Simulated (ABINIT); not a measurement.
# PbO (Massicot): a self-consistent loop beyond G0W0, cycle by cycle, part 3 of 3

Aim: iterate the self-energy on PbO (Massicot) and follow the gap from cycle to cycle.

ABINIT 10.8.3; LDA and many-body steps on it, plane waves. Known limits of the many-body steps: not at the basis limit; no spin-orbit coupling; coarse k mesh.

So far. Step 10 (evGW, cycle 1): Against G0W0 in ABINIT (2×2×2 mesh, 157 bands, screening to 106.1 eV, Godby-Needs plasmon pole), the gap moves by +0.238 eV. Step 13 (evGW, cycle 2): Against the cycle before, the gap moves by +0.018 eV.

## Step 14: Screening, 2×2×2 mesh, 157 bands, screening to 106.1 eV

This step: RPA screening on LDA, plane waves, norm-conserving pseudopotentials.

File run.abi:

```
acell 3*1.0 Angstrom
rprim 
  5.893100000000 0.000000000000 0.000000000000
  0.000000000000 5.490400000000 0.000000000000
  0.000000000000 0.000000000000 4.752800000000
ntypat 2
znucl 82 8
natom 8
typat 1 1 1 1 2 2 2 2
xred 
  0.229700000000 0.988400000000 0.250000000000
  0.770300000000 0.011600000000 0.750000000000
  0.229700000000 0.511600000000 0.750000000000
  0.770300000000 0.488400000000 0.250000000000
  0.865300000000 0.091700000000 0.250000000000
  0.134700000000 0.908300000000 0.750000000000
  0.865300000000 0.408300000000 0.750000000000
  0.134700000000 0.591700000000 0.250000000000
pp_dirpath "pseudos"
pseudos "Pb.upf, O.upf"
ecut 42
ngkpt 2 2 2
nshiftk 1
shiftk 0 0 0
kptopt 1
chksymbreak 0
istwfk *1
occopt 1
irdwfk 1
optdriver 3
nband 157
ecuteps 3.9
inclvkb 2
awtr 1
symchi 1
gwcalctyp 10
mbpt_sciss 1.230 eV
nqptdm 1
qptdm 
  0 0 0
indata_prefix "in"
outdata_prefix "out"
tmpdata_prefix "tmp"
```

On the command line:

```
OMP_NUM_THREADS=1 mpirun -n 16 abinit run.abi > log
```

Numbers of over 12 decimals in the logs are rounded to 6 here.

Output:

```text
.Version 10.8.3 of ABINIT. v10.8.2 released Aug 2026.

 Symmetries : space group Pb c m (# 57); Bravais oP (primitive ortho.)
[... echo of the input left out ...]
== DATASET  1 ==================================================================
-   mpi_nproc: 16, omp_nthreads: 1 (-1 if OMP is not activated)

--- !DatasetInfo
iteration_state: {dtset: 1, }
dimensions: {natom: 8, nkpt: 8, mband: 157, nsppol: 1, nspinor: 1, nspden: 1, mpw: 13562, }
cutoff_energies: {ecut:  42.0, pawecutdg:  -1.0, }
[...]
[... chi0 elements left out ...]
 For q-point:  0.000010 0.000020 0.000030
  dielectric constant =   5.2794
  dielectric constant without local fields =   5.8577

  Average fulfillment of the sum rule on Im[epsilon] for q-point    1 :     47.17  [%]
[... wings left out ...]
== END DATASET(S) ==============================================================
================================================================================

 -outvars: echo values of variables after computation  --------
           etotal      0.0000000000E+00
            nband         157
             nkpt           8
          spgroup          57
 [... the other variables as echoed above ...]

 Calculation completed.
```

The job ended after 48 s (16 MPI ranks of Arm Neoverse V2, shared host; peak memory 12 GiB; 13 min of CPU time).

This step gave:

| Item | Value |
| --- | --- |
| ε∞ with local fields, on this mesh, along the program's q direction | 5.279 |
| the same without local fields | 5.858 |
| plasma frequency | 31.69 eV |
| plane waves in the screening matrix | 375 |

This screening uses the functional's bands under a rigid shift, the mean opening of the cycle before.

## Step 15: Screening, 2×2×2 mesh, 157 bands, screening to 106.1 eV

This step: RPA screening on LDA from quasiparticle energies, plane waves, norm-conserving pseudopotentials.

Edit run.abi of step 14 so:

```diff
@@ -35,7 +35,13 @@
 symchi 1
+irdqps 1
 gwcalctyp 10
-mbpt_sciss 1.230 eV
-nqptdm 1
+nqptdm 7
 qptdm 
-  0 0 0
+  0.5000000000 0.0000000000 0.0000000000
+  0.0000000000 0.5000000000 0.0000000000
+  0.5000000000 0.5000000000 0.0000000000
+  0.0000000000 0.0000000000 0.5000000000
+  0.5000000000 0.0000000000 0.5000000000
+  0.0000000000 0.5000000000 0.5000000000
+  0.5000000000 0.5000000000 0.5000000000
 indata_prefix "in"
```

File mrgscr.stdin:

```
2
merged
q0_SCR
out_SCR
1
```

On the command line:

```
OMP_NUM_THREADS=1 mpirun -n 16 abinit run.abi > log; mrgscr < mrgscr.stdin
```

Output:

```text
.Version 10.8.3 of ABINIT. v10.8.2 released Aug 2026.

 Symmetries : space group Pb c m (# 57); Bravais oP (primitive ortho.)
[... echo of the input left out ...]
== DATASET  1 ==================================================================
-   mpi_nproc: 16, omp_nthreads: 1 (-1 if OMP is not activated)

--- !DatasetInfo
iteration_state: {dtset: 1, }
dimensions: {natom: 8, nkpt: 8, mband: 157, nsppol: 1, nspinor: 1, nspden: 1, mpw: 13562, }
cutoff_energies: {ecut:  42.0, pawecutdg:  -1.0, }
[...]
q-point number  1        q = ( 0.500000, 0.000000, 0.000000) [r.l.u.]
--------------------------------------------------------------------------------
[... chi0 elements left out ...]
  Average fulfillment of the sum rule on Im[epsilon] for q-point    2 :     55.34  [%]

--------------------------------------------------------------------------------
  q-point number  2        q = ( 0.000000, 0.500000, 0.000000) [r.l.u.]
--------------------------------------------------------------------------------
[... chi0 elements left out ...]
  Average fulfillment of the sum rule on Im[epsilon] for q-point    3 :     54.33  [%]

 [... 5 further q-points ...]
```

The job ended after 28 s (16 MPI ranks; peak memory 11 GiB; 7.3 min of CPU time).

This step gave:

```yaml
plasma_frequency: 31.69 eV
plane_waves_in_the_screening_matrix: 375
```

This screening reads the quasiparticle levels of the cycle before.

## Step 16: evGW, cycle 3

This step: evGW on LDA, plane waves, norm-conserving pseudopotentials.

Edit run.abi of step 15 so:

```diff
@@ -29,12 +29,10 @@
 irdwfk 1
-optdriver 3
+optdriver 4
 nband 157
-ecuteps 3.9
-inclvkb 2
-awtr 1
-symchi 1
-irdqps 1
 gwcalctyp 10
-nqptdm 7
-qptdm 
+ecutsigx 42
+symsigma 1
+nkptgw 8
+kptgw 
+  0.0000000000 0.0000000000 0.0000000000
   0.5000000000 0.0000000000 0.0000000000
@@ -46,2 +44,15 @@
   0.5000000000 0.5000000000 0.5000000000
+bdgw 
+  41 64
+  41 64
+  41 64
+  41 64
+  41 64
+  41 64
+  41 64
+  41 64
+ecuteps 3.9
+irdscr 1
+ppmodel 1
+irdqps 1
 indata_prefix "in"
```

On the command line:

```
OMP_NUM_THREADS=1 mpirun -n 16 abinit run.abi > log
```

Output:

```text
.Version 10.8.3 of ABINIT. v10.8.2 released Aug 2026.

 Symmetries : space group Pb c m (# 57); Bravais oP (primitive ortho.)
[... echo of the input left out ...]
== DATASET  1 ==================================================================
-   mpi_nproc: 16, omp_nthreads: 1 (-1 if OMP is not activated)

--- !DatasetInfo
iteration_state: {dtset: 1, }
dimensions: {natom: 8, nkpt: 8, mband: 157, nsppol: 1, nspinor: 1, nspden: 1, mpw: 13562, }
cutoff_energies: {ecut:  42.0, pawecutdg:  -1.0, }
[...]
.  kptgw no:  3; Maximum DeltaE = (  -0.001   0.000) for band index:  5
[...]
.  kptgw no:  7; Maximum DeltaE = (  -0.001   0.001) for band index:  1
.  kptgw no:  8; Maximum DeltaE = (  -0.001   0.000) for band index:  1

== END DATASET(S) ==============================================================
================================================================================

 -outvars: echo values of variables after computation  --------
           etotal      0.0000000000E+00
            nband         157
             nkpt           8
          spgroup          57
 [... the other variables as echoed above ...]

 Calculation completed.
```

Wall time 2 min (16 MPI ranks); peak memory 18 GiB.

This step gave:

```yaml
quasiparticle_gap_on_the_mesh: 3.549 eV
gap_of_the_density_functional_on_the_mesh: 2.475 eV
k_of_the_valence_top: 0, 0, 0
k_of_the_conduction_bottom: 0.5, 0.5, 0.5
least_direct_quasiparticle_gap_on_the_computed_points: 3.921 eV
```

Against the cycle before, the gap moves by +0.002 eV.

## Step 17: The runs together

Times are wall times on 16 MPI ranks of Arm Neoverse V2, shared host, good to a factor of about two. A run's time includes the screening step that it read.

```
           run   mesh  bands  screening cutoff (eV)  DFT gap (eV)  gap on the mesh (eV)  direct (eV)  ε∞ used     time
          G0W0  2×2×2    157                  106.1         2.475                 3.291        3.632     6.21     82 s
evGW0, cycle 1  2×2×2    157                  106.1         2.475                 3.444        3.782     6.21  3.2 min
evGW0, cycle 2  2×2×2    157                  106.1         2.475                 3.342        3.693     6.21  3.1 min
evGW0, cycle 3  2×2×2    157                  106.1         2.475                 3.351        3.697     6.21  3.2 min
 evGW, cycle 1  2×2×2    157                  106.1         2.475                 3.529        3.897     5.42  3.2 min
 evGW, cycle 2  2×2×2    157                  106.1         2.475                 3.547        3.919     5.29  3.2 min
 evGW, cycle 3  2×2×2    157                  106.1         2.475                 3.549        3.921     5.28  3.3 min
```

## Step 18: What came out

```
G0W0           : 3.291 eV
evGW0, cycle 1 : 3.444 eV
evGW0, cycle 2 : 3.342 eV
evGW0, cycle 3 : 3.351 eV
evGW, cycle 1  : 3.529 eV
evGW, cycle 2  : 3.547 eV
evGW, cycle 3  : 3.549 eV
known limits   : not at the basis limit; no spin-orbit coupling; coarse k mesh
```

Only the bands that the input lists are updated; the others, empty or deep, keep the functional's energies or take a rigid shift. The evGW loop starts from the last levels of evGW0, so its cycles and time come on top of those. evGW0 ends at 3.35 eV, +0.06 eV from G0W0, after 3 cycles that took 6 min beside the first screening; the last moved the gap by 0.009 eV. evGW ends at 3.55 eV, +0.26 eV from G0W0, after 3 cycles that took 9.6 min beside the first screening; the last moved the gap by 0.002 eV. The first cycle of evGW0 takes the full correction, without the factor Z, so it overshoots the one-shot value. Against experiment, by evGW, cycle 3: the gap of 3.55 eV lies +1.05 eV from the measured 2.5 eV (kind not stated, quoted 2017). These are gaps on the mesh, at modest bands and cutoff. The calculation has static nuclei and no excitons; a measured gap holds zero-point and thermal motion, which mostly lowers it. Bands and cutoff are finite, so the gap is not at the basis limit. The miss can reach some tenths of an eV and take either sign; the mesh is an error of its own. A denser mesh or path gives a starting gap of 2.08 eV: the GW mesh misses a band edge, so its gaps are not the fundamental one. The 2×2×2 mesh is coarse for this cell, which bears on the long-range parts of exchange and screening. Where an edge is built on 6p states of lead, bismuth or thallium, scalar-relativistic gaps usually stand too wide, by a few tenths to over one eV. In the updated screening the q = 0 part is built from Kohn-Sham bands under a rigid shift, the other q from the quasiparticle levels. The many-body steps are scalar-relativistic: spin-orbit coupling is not in them.

[Paths, hosts, dates, memory and timing lines, banners, echoed tables and standing remarks are left out of the program output.]

[Logs are printed without paths, hosts, clocks, repeated set-up lines and the standing remarks that a program may print on its own settings, such as how far it seeks lower states.]

[Runs of the session that timed out or met a known fault of the program may be left out.]

[Hosts, paths, dates, database ids (printed as entryN), source tags and the programs' standing remarks are cut or masked in the printed files.]

[G0W0 gaps are taken among the corrected bands and points alone; a level outside them can change the order at an edge.]

[Where the unnamed code stands beside ABINIT at settings called matched, ABINIT's density can come from a denser mesh and the files from another edition; pairs whose starting gaps differed by over 0.03 eV were left out, so agreement reads better than it is.]
